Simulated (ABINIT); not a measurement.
## A GW chain in ABINIT: MgH2O2 (C2)

Aim: the G0W0 gap of MgH2O2 (C2) on LDA, step by step.

Calculated with ABINIT 10.8.3; LDA and many-body steps on it, plane waves.

This is a report of a sequence of runs, with most program output left out.

## (1) The structure

Symmetry: C2, No. 5, monoclinic system. The conventional cell has a = 5.515 Å, b = 3.170 Å, c = 4.890 Å, α = 90.00°, β = 94.95°, γ = 90.00°. Nearest to Mg lie 6 O at 2.10 to 2.13 Å. H has 1 O at 0.97 Å nearest. O has 1 H at 0.97 Å and 3 Mg at 2.10 to 2.13 Å nearest. Farther neighbours and most contacts between anions are not listed.

The cell and positions are those that the Materials Project relaxed with its own functionals (PBE, PBE+U or r2SCAN), kept fixed.

## (2) Ground state

This step: ABINIT 10.8.3; DFT, LDA, plane waves, norm-conserving pseudopotentials.

The ground-state density comes first.

File run.abi:

```
acell 3*1.0 Angstrom
rprim 
  2.757685000000 -1.585117000000 0.000000000000
  2.757685000000 1.585117000000 0.000000000000
  -0.421957000000 0.000000000000 4.872083000000
ntypat 3
znucl 12 1 8
natom 5
typat 1 2 2 3 3
xred 
  0.969525000000 0.030475000000 -0.000000000000
  0.192992000000 0.412424000000 0.592471000000
  0.587576000000 0.807008000000 0.407529000000
  0.283862000000 0.341340000000 0.784642000000
  0.658660000000 0.716138000000 0.215358000000
pp_dirpath "pseudos"
pseudos "Mg.upf, H.upf, O.upf"
ecut 38
ngkpt 8 8 4
nshiftk 1
shiftk 0 0 0
kptopt 1
chksymbreak 0
nband 18
occopt 1
tolvrs 1e-10
nstep 60
prtwf 0
optforces 0
optstress 0
indata_prefix "in"
outdata_prefix "out"
tmpdata_prefix "tmp"
```

Command:

```
> OMP_NUM_THREADS=1 mpirun -n 8 abinit run.abi > log
```

Wall time 23 s (8 MPI ranks of Arm Neoverse V1, shared host); peak memory 0.62 GiB; 3.1 min of CPU time.

Numbers from this step:

| Item | Value |
| --- | --- |
| total energy | -2547.2233 eV |
| gap | 3.968 eV |
| k of the valence top | 0, 0, 0 |
| k of the conduction bottom | 0, 0, 0 |
| least direct gap | 3.968 eV |

The gap is direct, at Γ.

## (3) Bands along the symmetry lines

The cheap functional maps the bands first; the places of the edges decide which points the dearer methods must see.

File run.abi:

```
acell 3*1.0 Angstrom
rprim 
  2.757685000000 -1.585117000000 0.000000000000
  2.757685000000 1.585117000000 0.000000000000
  -0.421957000000 0.000000000000 4.872083000000
ntypat 3
znucl 12 1 8
natom 5
typat 1 2 2 3 3
xred 
  0.969525000000 0.030475000000 -0.000000000000
  0.192992000000 0.412424000000 0.592471000000
  0.587576000000 0.807008000000 0.407529000000
  0.283862000000 0.341340000000 0.784642000000
  0.658660000000 0.716138000000 0.215358000000
pp_dirpath "pseudos"
pseudos "Mg.upf, H.upf, O.upf"
ecut 38
iscf -2
irdden 1
kptopt 0
nkpt 76
kpt 
  0.00000000 0.00000000 0.00000000
  -0.04165228 0.04165228 0.00000000
  -0.08330457 0.08330457 0.00000000
  -0.12495685 0.12495685 0.00000000
  -0.16660914 0.16660914 0.00000000
  -0.20826143 0.20826143 0.00000000
  -0.24991371 0.24991371 0.00000000
  -0.29156599 0.29156599 0.00000000
  -0.33321828 0.33321828 0.00000000
  -0.66678172 -0.33321828 0.00000000
  -0.64593400 -0.35406599 0.00000000
  -0.62508629 -0.37491371 0.00000000
  -0.60423857 -0.39576143 0.00000000
  -0.58339086 -0.41660914 0.00000000
  -0.56254315 -0.43745685 0.00000000
  -0.54169543 -0.45830457 0.00000000
  -0.52084771 -0.47915229 0.00000000
  -0.50000000 -0.50000000 0.00000000
  -0.43750000 -0.43750000 0.00000000
  -0.37500000 -0.37500000 0.00000000
  -0.31250000 -0.31250000 0.00000000
  -0.25000000 -0.25000000 0.00000000
  -0.18750000 -0.18750000 0.00000000
  -0.12500000 -0.12500000 0.00000000
  -0.06250000 -0.06250000 0.00000000
  0.00000000 0.00000000 0.00000000
  -0.06250000 -0.06250000 0.06250000
  -0.12500000 -0.12500000 0.12500000
  -0.18750000 -0.18750000 0.18750000
  -0.25000000 -0.25000000 0.25000000
  -0.31250000 -0.31250000 0.31250000
  -0.37500000 -0.37500000 0.37500000
  -0.43750000 -0.43750000 0.43750000
  -0.50000000 -0.50000000 0.50000000
  -0.52185999 -0.47814001 0.50000000
  -0.54371997 -0.45628003 0.50000000
  -0.56557996 -0.43442004 0.50000000
  -0.58743995 -0.41256006 0.50000000
  -0.60929993 -0.39070007 0.50000000
  -0.63115992 -0.36884008 0.50000000
  -0.65301990 -0.34698010 0.50000000
  -0.67487989 -0.32512011 0.50000000
  -0.32512011 0.32512011 0.50000000
  -0.28448010 0.28448010 0.50000000
  -0.24384008 0.24384008 0.50000000
  -0.20320007 0.20320007 0.50000000
  -0.16256006 0.16256006 0.50000000
  -0.12192004 0.12192004 0.50000000
  -0.08128003 0.08128003 0.50000000
  -0.04064001 0.04064001 0.50000000
  0.00000000 0.00000000 0.50000000
  0.00000000 0.00000000 0.43750000
  0.00000000 0.00000000 0.37500000
  0.00000000 0.00000000 0.31250000
  0.00000000 0.00000000 0.25000000
  0.00000000 0.00000000 0.18750000
  0.00000000 0.00000000 0.12500000
  0.00000000 0.00000000 0.06250000
  0.00000000 0.00000000 0.00000000
  -0.50000000 0.00000000 0.50000000
  -0.43750000 0.00000000 0.43750000
  -0.37500000 0.00000000 0.37500000
  -0.31250000 0.00000000 0.31250000
  -0.25000000 0.00000000 0.25000000
  -0.18750000 0.00000000 0.18750000
  -0.12500000 0.00000000 0.12500000
  -0.06250000 0.00000000 0.06250000
  0.00000000 0.00000000 0.00000000
  -0.06250000 0.00000000 0.00000000
  -0.12500000 0.00000000 0.00000000
  -0.18750000 0.00000000 0.00000000
  -0.25000000 0.00000000 0.00000000
  -0.31250000 0.00000000 0.00000000
  -0.37500000 0.00000000 0.00000000
  -0.43750000 0.00000000 0.00000000
  -0.50000000 0.00000000 0.00000000
istwfk *1
nband 19
nbdbuf 2
tolwfr 1e-08
nstep 40
prtwf 0
prtvol 0
indata_prefix "in"
outdata_prefix "out"
tmpdata_prefix "tmp"
```

It took 12 s on 8 MPI ranks; peak memory 0.54 GiB; 92 s of CPU time.

Numbers from this step:

```yaml
gap: 3.968 eV
k_of_the_valence_top: 0, 0, 0
k_of_the_conduction_bottom: 0, 0, 0
least_direct_gap: 3.968 eV
```

The gap is 3.968 eV, as in the run before at this level.

Electronic bands along the path, in eV, zero at the top of the highest filled band:

```csv
point,band 9,band 10,band 11,band 12,band 13,band 14,band 15,band 16
Γ,-0.54,-0.51,-0.04,0.00,3.97,8.43,11.63,14.63
halfway,-1.91,-1.63,-0.88,-0.30,6.31,10.27,11.45,12.18
C,-2.63,-1.84,-1.76,-1.00,9.10,9.16,9.92,12.45
jump to C2,-2.63,-1.84,-1.76,-1.00,9.10,9.16,9.92,12.45
halfway,-2.88,-1.70,-1.43,-0.65,8.09,9.09,10.28,12.23
Y2,-2.99,-1.78,-1.06,-0.25,7.54,8.94,10.00,12.33
halfway,-1.91,-1.16,-0.79,-0.12,5.75,9.80,11.55,11.94
Γ,-0.54,-0.51,-0.04,0.00,3.97,8.43,11.63,14.63
halfway,-1.62,-1.29,-0.71,-0.21,6.09,9.96,10.97,12.18
M2,-2.36,-1.96,-0.90,-0.49,8.20,8.65,11.48,12.27
halfway,-2.37,-1.87,-1.13,-0.78,8.55,8.98,11.25,12.25
D,-2.28,-1.62,-1.24,-1.15,8.98,9.08,10.15,12.19
jump to D2,-2.28,-1.62,-1.24,-1.15,8.98,9.08,10.15,12.19
halfway,-1.34,-1.28,-0.76,-0.45,6.68,9.71,11.17,11.98
A,-0.52,-0.52,-0.19,-0.01,5.57,7.91,11.08,13.15
halfway,-0.56,-0.51,-0.08,-0.02,4.68,8.34,11.20,13.86
Γ,-0.54,-0.51,-0.04,0.00,3.97,8.43,11.63,14.63
jump to L2,-1.98,-1.67,-0.94,-0.45,7.81,8.25,11.43,11.95
halfway,-1.62,-1.08,-0.75,-0.22,5.97,9.99,11.09,12.70
Γ,-0.54,-0.51,-0.04,0.00,3.97,8.43,11.63,14.63
halfway,-1.77,-1.30,-0.84,-0.14,5.87,9.98,11.56,12.12
V2,-2.85,-2.07,-1.12,-0.28,8.16,9.01,10.27,12.37
```

## (4) Empty states on the mesh, 4×4×2 mesh, 69 bands

The sums over transitions need many empty states on a uniform mesh; this step solves for them.

File run.abi:

```
acell 3*1.0 Angstrom
rprim 
  2.757685000000 -1.585117000000 0.000000000000
  2.757685000000 1.585117000000 0.000000000000
  -0.421957000000 0.000000000000 4.872083000000
ntypat 3
znucl 12 1 8
natom 5
typat 1 2 2 3 3
xred 
  0.969525000000 0.030475000000 -0.000000000000
  0.192992000000 0.412424000000 0.592471000000
  0.587576000000 0.807008000000 0.407529000000
  0.283862000000 0.341340000000 0.784642000000
  0.658660000000 0.716138000000 0.215358000000
pp_dirpath "pseudos"
pseudos "Mg.upf, H.upf, O.upf"
ecut 38
ngkpt 4 4 2
nshiftk 1
shiftk 0 0 0
kptopt 1
chksymbreak 0
iscf -2
irdden 1
istwfk *1
nband 69
nbdbuf 6
tolwfr 1e-09
nstep 60
prtvol 0
indata_prefix "in"
outdata_prefix "out"
tmpdata_prefix "tmp"
```

Wall time 11 s (8 MPI ranks); peak memory 0.53 GiB; 86 s of CPU time.

This step gave:

| Property | Result |
| --- | --- |
| gap | 3.968 eV |
| k of the valence top | 0, 0, 0 |
| k of the conduction bottom | 0, 0, 0 |
| least direct gap | 3.968 eV |
| k points computed | 14 |
| lowest point of the top converged band, above the valence top | 59.8610 eV |

On this mesh the gap is 3.968 eV.

## (5) Screening, 4×4×2 mesh, 63 bands, screening to 130.6 eV

The RPA dielectric matrix is built and inverted for each q.

This step: RPA screening on LDA, plane waves, norm-conserving pseudopotentials.

Edit run.abi of step 4 so:

```diff
@@ -23,10 +23,11 @@
 chksymbreak 0
-iscf -2
-irdden 1
 istwfk *1
-nband 69
-nbdbuf 6
-tolwfr 1e-09
-nstep 60
-prtvol 0
+occopt 1
+irdwfk 1
+optdriver 3
+nband 63
+ecuteps 4.8
+inclvkb 2
+awtr 1
+symchi 1
 indata_prefix "in"
```

Elapsed: 14 s, on 8 MPI ranks; peak memory 1.4 GiB.

Numbers from this step:

```
ε∞ with local fields, on this mesh, along the program's q direction : 2.602
the same without local fields                                       : 2.819
plasma frequency                                                    : 27.87 eV
plane waves in the screening matrix                                 : 137
```

Local fields lower ε∞ by 8 %. On a Γ-centred mesh this coarse the value itself is usually too large, while a short band sum pulls it down.

## (6) Self-energy, 4×4×2 mesh, 63 bands, screening to 130.6 eV

The self-energy is evaluated for the states that the input lists, and the levels follow from it, in one-shot runs by the linearised quasiparticle equation.

This step: G0W0 on LDA, plane waves, norm-conserving pseudopotentials.

Edit run.abi of step 5 so:

```diff
@@ -26,8 +26,15 @@
 irdwfk 1
-optdriver 3
+optdriver 4
 nband 63
+gwcalctyp 0
+ecutsigx 38
+symsigma 1
+nkptgw 1
+kptgw 
+  0.0000000000 0.0000000000 0.0000000000
+bdgw 
+  11 14
 ecuteps 4.8
-inclvkb 2
-awtr 1
-symchi 1
+irdscr 1
+ppmodel 1
 indata_prefix "in"
```

Run time: 2.9 s. Hardware: 8 MPI ranks; peak memory 0.14 GiB.

This step gave:

```yaml
g0w0_gap_on_the_points_computed: 6.876 eV
starting_gap_on_the_mesh: 3.968 eV
k_of_the_valence_top: 0, 0, 0
k_of_the_conduction_bottom: 0, 0, 0
z_at_the_valence_top: 0.805
z_at_the_conduction_bottom: 0.863
least_direct_g0w0_gap_on_the_computed_points: 6.876 eV
```

The gap on the mesh goes from 3.97 eV to 6.88 eV, a correction of +2.91 eV.

Limits: finite bands, cutoff and mesh; coarse k mesh. v1 is the top filled band, c1 the lowest empty one. Levels before and after the correction, in eV, zero at the valence-band top of each column:

```csv
,conduction bottom,valence top
Kohn-Sham,3.97,0.00
G0W0,6.88,0.00
```

```csv
,level,energy (eV)
Kohn-Sham,Γ v2,-0.035
Kohn-Sham,Γ v1,0.000
Kohn-Sham,Γ c1,3.968
Kohn-Sham,Γ c2,8.435
G0W0,Γ v2,-0.063
G0W0,Γ v1,0.000
G0W0,Γ c1,6.876
G0W0,Γ c2,11.480
```

## (7) Where the time went

Times are wall times on 8 MPI ranks of Arm Neoverse V1, shared host, good to a factor of about two.

```csv
step,time,share,memory (GiB)
ground state,23 s,37 %,0.62
bands along the symmetry lines,12 s,18 %,0.54
empty states on the mesh,11 s,17 %,0.53
screening,14 s,22 %,1.4
self-energy,2.9 s,5 %,0.14
```

## (8) What came out

- LDA gap: 3.97 eV, direct
- G0W0 gap on the mesh: 6.88 eV
- GW settings: 4×4×2 mesh, 63 bands, screening to 130.6 eV, Godby-Needs plasmon pole
- known limits: not at the basis limit; coarse k mesh

**Reading.** G0W0 moves the gap on the mesh from 3.97 eV to 6.88 eV (+2.91 eV), with Z of 0.81 and 0.86 at the edges. Local fields lower the RPA ε∞ on this mesh from 2.82 to 2.60; a Γ-centred mesh this coarse tends to raise both, most where the direct gap is narrow, while a short band sum lowers them. Only 1 of the mesh's irreducible points was corrected, so a valley elsewhere could overtake. The dearest step here is «ground state». Bands and cutoff are finite, so the gap is not at the basis limit. The miss can reach some tenths of an eV and take either sign; the mesh is an error of its own. In the G0W0 run levels were corrected at 1 k point alone, so a gap called «on the mesh» is the least over those, and an edge elsewhere would be missed. The 4×4×2 mesh is coarse for this cell, which bears on the long-range parts of exchange and screening.

[Paths, hosts, dates, memory and timing lines, banners, echoed tables and standing remarks are left out of the program output.]

[Logs are printed without paths, hosts, clocks, repeated set-up lines and the standing remarks that a program may print on its own settings, such as how far it seeks lower states.]

[Runs of the session that timed out or met a known fault of the program may be left out.]

[Hosts, paths, dates, database ids (printed as entryN), source tags and the programs' standing remarks are cut or masked in the printed files.]

[G0W0 gaps are taken among the corrected bands and points alone; a level outside them can change the order at an edge.]

[Where the unnamed code stands beside ABINIT at settings called matched, ABINIT's density can come from a denser mesh and the files from another edition; pairs whose starting gaps differed by over 0.03 eV were left out, so agreement reads better than it is.]
